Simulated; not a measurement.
# The substitutional impurity Se_C in MgAl2C2 (P-3m1) at charge +2, part 2 of 2

One charge state (+2) of a substitutional impurity in MgAl2C2 (P-3m1), run in a cell of 90 host atoms with 1 C taken out and 1 Se put in.

Plane-wave PAW DFT, PBEsol; relaxation and single points of a defect supercell at fixed charge in a uniform background.

So far: The structure; Geometry, PBEsol.

### Step 3. Single point

Level of this step: plane-wave PAW DFT, PBEsol; single point of a charged defect supercell on the structure relaxed with PBEsol.

This run also reports how far each state near the gap is spread.

Input file qp2.point/input.yaml:

```yaml
crystal:
  checkpoint: "../qp2.relax.run"
  host: checkpoint
total_charge: 2
basis:
  ecutwfc: 420
  xc_grid: 2
hamiltonian:
  xc: pbesol
kpoints:
  mp_grid: { grid: [1, 1, 1], shift: [0.25, 0.25, 0.25] }
scf:
  occupations: { method: fixed }
  max_iter: 60
output:
  forces: true
  eigenvalues: true
  charged_corrections:
    epsilon: [7.69, 7.69, 8.95]
    static_epsilon: [16.28, 16.28, 31.77]
    defect_position: [0.555556, 0.444444, 0.36496]
  eigenstates: { localisation: true }
  populations: true
  band_densities: [{ bands: [v1, v1] }, { bands: [c1, c1] }]
  write_density: true
  write_potential: true
  volumetric_format: npy
checkpoint:
  read: "../qp2.relax.run"
  write: "../qp2.point.run"
  compress: false
  write_wavefunctions: false
  write_every: 100000
```

Run with:

```bash
> dft run input.yaml --threads 4 --pin off --max-ram 6594MiB --backend cpu --events-out ev --progress --plain --runs-dir out
```

Numbers of over 12 decimals in the logs are rounded to 6 here.

Output:

```text
[...]
crystal.checkpoint: the structure is that of <dir>, a `relax` run, at its step 9: its result, under pbesol at a charge of 2 e; 90 atoms read, 0 with a starting moment; crystal.structure_sha256 for this input is
[...]
Crystal: 90 atoms, lattice volume = 1025.713 Å³
Basis set: ecut = 420 eV, 20007 PW (Γ), exchange–correlation on 144×144×160 points (8 copies of the dense FFT grid, shifted against one another)
Bands: 311, of which v1, the nominal top of the filled ones, is band 221 counted from 1 (220 counted from 0)
Symmetry: 1 space group operations
[...]
k-points: 1
[...]
SCF iter   1: F=—  HF=-67386.598893 eV  |F-HF|=—  |Δ(HF+E_count)|=         —  Δρ=1.88e-6  dr2=3.68e-8  ethr=2.63e-11  ⟨swp⟩=3.0  Hψ=732  notcnv=0
[...]
SCF iter   2: F=-67386.598893 eV  HF=-67386.598893 eV  |F-HF|=8.29e-10  |Δ(HF+E_count)|=   3.23e-9  Δρ=9.83e-7  dr2=8.30e-9  ethr=8.32e-12  ⟨swp⟩=7.0  Hψ=1435  notcnv=0
SCF 1 converged in 2 iterations: F = -67386.598893 eV  dr2 = 8.30e-9
[...]
SCF converged after 2 iterations
Free energy (F): -67386.598893 eV
[...]
Internal energy: -67386.598893 eV  (E = F + TS)
E sigma→0 (E₀):  -67386.598893 eV
Fermi energy:    8.546689 eV
[...]
--- Forces (eV/Å), atoms counted from 1 ---
  atom   1  Mg    -0.00008747    -0.00021112     0.00083222
  atom   2  Al    -0.00339841    -0.00432283    -0.00225580
  [... 30 atoms left out ...]
  atom  33  Al    -0.00343898     0.01063611     0.00762954
  atom  34  C     -0.00076743     0.01347184    -0.00243935
  [... 7 atoms left out ...]
  atom  42  Al     0.00167915    -0.00285577     0.01780891
  atom  43  Al     0.00626401    -0.00185048     0.00834540
  atom  44  C      0.00878344    -0.00169132    -0.00110015
  atom  45  Se     0.00234927    -0.00284105    -0.00547028
  atom  46  Mg    -0.00482737    -0.00067261    -0.00294991
  [... 26 atoms left out ...]
  atom  73  Al    -0.00858565    -0.00177200     0.00646557
  [... 2 atoms left out ...]
  atom  76  Mg     0.00204996    -0.00226560    -0.00109028
  [... 9 atoms left out ...]
  atom  86  Mg     0.00000046     0.00627112    -0.00305395
  [... 4 atoms left out ...]
  max |Σ_I F_I| component: 2.09e-5 eV/Å
[...]
F Makov-Payne    = n/a  (the rows are of the electrons' constant alone; dft place-levels tells what screens the charge)
[...]
--- Band table (eV) ---
[...]
--- Löwdin populations: 90 sites ---
  site symbol       q [e]
     0     Mg      8.3770
     1     Al      2.3857
  [... 30 atoms left out ...]
    32     Al      2.3792
    33      C      5.2408
  [... 7 atoms left out ...]
    41     Al      2.4266
    42     Al      2.3812
    43      C      5.2419
    44     Se     16.3880
    45     Mg      8.3972
  [... 26 atoms left out ...]
    72     Al      2.3798
  [... 2 atoms left out ...]
    75     Mg      8.3981
  [... 9 atoms left out ...]
    85     Mg      8.3975
  [... 4 atoms left out ...]
  spilling = 0.009036 (of n_electrons = 442.000000)
--- Band densities, each state counted as filled ---
  window                                       electrons  max residual (eV)  cut levels
  bands: [v1, v1]                               2.000000            5.5e-10           0
  bands: [c1, c1]                               2.000000             4.6e-5           0
```

It took 16 s on 4 threads of Arm Neoverse V2, shared host; peak memory 1.9 GiB; 60 s of CPU time.

From eigenstates.tsv, first k-point; energies on the run's zero. The participation number counts the atoms that a state is spread over, of 90; bands count from 0.

| spin | band | energy (eV) | occupation | participation | largest share on | share |
| --- | --- | --- | --- | --- | --- | --- |
| both | 215 | 8.011 | 2.00 | 45.4 | C60 | 0.04 |
| both | 216 | 8.042 | 2.00 | 41.4 | C25 | 0.05 |
| both | 217 | 8.294 | 2.00 | 39.6 | C49 | 0.04 |
| both | 218 | 8.465 | 2.00 | 53.3 | C50 | 0.03 |
| both | 219 | 8.520 | 2.00 | 47.5 | C39 | 0.04 |
| both | 220 | 8.547 | 2.00 | 47.7 | C25 | 0.04 |
| both | 221 | 10.688 | 0.00 | 72.9 | Al42 | 0.03 |
| both | 222 | 10.889 | 0.00 | 80.5 | Al73 | 0.02 |
| both | 223 | 11.117 | 0.00 | 74.5 | Al87 | 0.02 |
| both | 224 | 11.171 | 0.00 | 82.0 | Al67 | 0.02 |
| both | 225 | 11.320 | 0.00 | 79.5 | Al42 | 0.02 |

Under PBEsol at one point at (¼, ¼, ¼), the highest filled state is spread over 48 of 90 atoms, and the lowest empty one, 2.14 eV above it, is spread over 73 of 90 atoms.

Valence electrons by atom (Löwdin), nearest atoms first, with the excess over far atoms of the same element, which can also hold differences between inequivalent host sites (the log counts sites from 0):

| atom | distance from the centre (Å) | electrons | excess |
| --- | --- | --- | --- |
| Se45 | 0.27 | 16.388 | - |
| Al43 | 2.30 | 2.381 | 0.002 |
| Al33 | 2.30 | 2.379 | 0.000 |
| Al73 | 2.31 | 2.380 | 0.001 |
| Al42 | 2.37 | 2.427 | 0.047 |
| Mg46 | 2.74 | 8.397 | 0.016 |
| Mg76 | 2.74 | 8.398 | 0.017 |
| Mg86 | 2.75 | 8.398 | 0.016 |

Smooth density of the highest filled band in the ac plane at fractional y = 0.444, through the centre, with atoms of Al and C and Se within 0.45 Å of it.

Ten steps, logarithmic in the rise over the least value, from '_' (-0.21 × 1e-2 Å⁻³) to '@' (2.87 × 1e-2 Å⁻³), each cell a mean:
```
======++++****++++++====++++******++++======++++****++++
====++**##%%%%##++====++++##%%@@##**++====++**##%%##**++
====++**##@@@@##++======++##%%@@%%++++====++**%%@@%%++==
++====++++##@@@@##**====++++**@@@@%%**++====++++##@@%%**
++======++##%%%%##**======++**%%%%##**++======++##%%%%**
==========******++==========++****++==========++******++
++++++======++++==++++++++====++++==++++++++======++====
++++++==========++++++++==========++++++++++==========++
++++==============++++==============++++++============++
++++++++++++======++++**++++++++====++++++++++++++======
++++++++++======++++++**++++++======++++++++++++======++
++++++==========++++++++==============++++++============
========++****++++++======++++++++++========++++**++++++
======++##%%%%##++======++******++++======++**##%%##**==
======++##@@@@**========++++++__::++======++**%%@@%%++++
++======++##@@%%**++========++++****++======++++##@@%%##
++======++##%%%%**++========++******++========++##%%%%**
==========++****++============++++++==========++******++
++++++++====++++====++++==============++++======++++====
++++++++==========++++++============++++++============++
++======================================================
++++++++++++========++++++++++==========++++++++========
++****++++==========++++++============++++++==========++
++++++========================++++====================++
```
Columns run along a (10.1 Å), rows up along c (11.5 Å). Atoms in or near the plane, at fractional coordinates: Al at (0.22, 0.17), C at (0.22, 0.37), Al at (0.22, 0.68), C at (0.22, 0.87), Al at (0.56, 0.16), Se at (0.56, 0.39), Al at (0.56, 0.67), C at (0.56, 0.87), Al at (0.89, 0.17), C at (0.89, 0.37), Al at (0.89, 0.68), C at (0.89, 0.87).

Smooth density of the lowest empty band in the ac plane at fractional y = 0.444, through the centre, with atoms of Al and C and Se within 0.45 Å of it.

Values in units of 1e-2 Å⁻³, 13 rows by 16 columns, each cell a mean:
```
0.1 0.1 0.0 0.1 0.0 0.1 0.1 0.1 0.2 0.2 0.1 0.1 0.1 0.0 0.0 0.0
0.1 0.0 0.1 0.3 0.1 0.0 0.1 0.1 0.5 0.9 0.2 0.0 0.0 0.0 0.2 0.2
0.1 0.2 0.1 0.0 0.0 0.1 0.1 0.1 0.2 0.1 0.1 0.2 0.1 0.0 0.1 0.0
0.2 0.3 0.2 0.1 0.1 0.1 0.2 0.3 0.3 0.3 0.4 0.3 0.2 0.1 0.0 0.0
0.1 0.1 0.1 0.1 0.0 0.1 0.1 0.1 0.1 0.1 0.1 0.1 0.1 0.0 0.1 0.1
0.1 0.1 0.1 0.2 0.2 0.1 0.1 0.2 0.6 0.6 0.3 0.1 0.1 0.1 0.2 0.2
0.1 0.1 0.1 0.1 0.1 0.2 0.2 0.3 0.4 0.3 0.2 0.1 0.1 0.1 0.1 0.1
0.2 0.1 0.1 0.1 0.0 0.2 0.2 0.1 0.0 0.0 0.1 0.1 0.1 0.1 0.1 0.2
0.2 0.2 0.3 0.3 0.0 0.2 0.2 0.1 0.5 0.5 0.2 0.3 0.3 0.1 0.5 0.4
0.3 0.4 0.3 0.1 0.1 0.2 0.3 0.2 0.2 0.3 0.5 0.8 0.5 0.1 0.0 0.1
0.2 0.3 0.2 0.0 0.1 0.3 0.3 0.2 0.1 0.2 0.3 0.5 0.4 0.1 0.0 0.1
0.1 0.1 0.3 0.4 0.2 0.0 0.1 0.4 1.3 1.5 0.7 0.1 0.0 0.1 0.2 0.3
0.2 0.2 0.3 0.3 0.2 0.2 0.2 0.7 1.3 1.5 0.9 0.3 0.1 0.1 0.2 0.2
```
Columns run along a (10.1 Å), rows up along c (11.5 Å). Atoms in or near the plane, at fractional coordinates: Al at (0.22, 0.17), C at (0.22, 0.37), Al at (0.22, 0.68), C at (0.22, 0.87), Al at (0.56, 0.16), Se at (0.56, 0.39), Al at (0.56, 0.67), C at (0.56, 0.87), Al at (0.89, 0.17), C at (0.89, 0.37), Al at (0.89, 0.68), C at (0.89, 0.87).

Electrostatic potential energy in the ac plane at fractional y = 0.444, through the centre, with atoms of Al and C and Se within 0.45 Å of it. With pseudopotentials it is smooth inside the atoms' cores, unlike the true potential.

Ten even steps from '0' (-31 eV) to '9' (11 eV), each cell a mean:
```
8889999999889999999888999999
9999986899999986699999997789
9899710179989820059989950038
8888710178878830068878850038
8888976799878987799878987689
9999877789999988889999987788
9998656568999765568999865657
9998578658999668757999757866
9998656568999756658999866657
9999877789999876679999987789
9999999999999999999999999999
8889999999899999999988999999
8889999999999876689999999999
9999986899998645547999997689
9999710279998557746899960028
8888700279888645547889950028
8788976799889876689988987689
9999988899999988889999988889
9998655579999865568999865557
9998578668999657757999757866
9998666568999657757999856656
9999866789999865578999986678
9999999999999998899999999999
8889999999889999999888999999
```
Columns run along a (10.1 Å; values clipped at the 3rd and 97th percentile), rows up along c (11.5 Å). Atoms in or near the plane, at fractional coordinates: Al at (0.22, 0.17), C at (0.22, 0.37), Al at (0.22, 0.68), C at (0.22, 0.87), Al at (0.56, 0.16), Se at (0.56, 0.39), Al at (0.56, 0.67), C at (0.56, 0.87), Al at (0.89, 0.17), C at (0.89, 0.37), Al at (0.89, 0.68), C at (0.89, 0.87).

From the caveats of place-levels on the PBEsol run of this state at one point at (¼, ¼, ¼), each cut to its opening words:

- charge +2: how wide its charge is, is not read beside other atoms or cores, and a band state would take no correction
- charge +2: its displacements don't fall off away from the defect: farther atoms stand 0.037 Å off the host's places

### Step 4. Outcome

```json
{
 "charge": "+2",
 "total moment": "none, the run has no spin polarisation",
 "energy gained in the first finished relaxation of this state as set up": "12.02 eV, from the randomly displaced start",
 "largest displacement from the ideal sites": "0.30 Å",
 "neighbours of Se45": "Al 2.38, Al 2.38, Al 2.38, Mg 2.59, Mg 2.59, Mg 2.59, Al 2.64 Å",
 "correction by place-levels, image charge and alignment (PBEsol)": "0.83 eV",
 "move of Se45 off its site": "0.27 Å",
 "highest filled state at the first k-point": "spread over 48 of 90 atoms",
 "lowest empty state at the first k-point": "2.14 eV above it, spread over 73 of 90 atoms"
}
```

In words: At charge +2 the cell relaxes by 12.02 eV from its start (a figure that depends in part on that start) in its first finished relaxation; after the last one (PBEsol) atoms stand up to 0.30 Å from the ideal sites; at the first k-point the highest filled state is spread over 48 of 90 atoms and the lowest empty one lies 2.14 eV above it. place-levels (PBEsol) holds charge +2 at 0 μB, and puts (+2/+1) at 1.54 eV above the valence top, with a gap of 1.67 eV. The energy fell by 12.018 eV from the randomly displaced start; against the sites as typed, Al33 ends farthest off, by 0.30 Å, once the mean shift is taken out. Limits: one k-point off the zone centre stands for the whole zone; PBEsol makes the gap too small and tends to spread out bound carriers.

[Logs are printed without paths, hosts, clocks, repeated set-up lines and the standing remarks that a program may print on its own settings, such as how far it seeks lower states.]

[Hosts, paths, dates, database ids (printed as entryN), source tags and the programs' standing remarks are cut or masked in the printed files.]

[A defect's name tells the site on which it was built; relaxed atoms can leave that site.]

[For some hosts the program warned that the k-mesh of the response run may be too coarse for force constants and the static dielectric constant; such warnings are not shown here.]
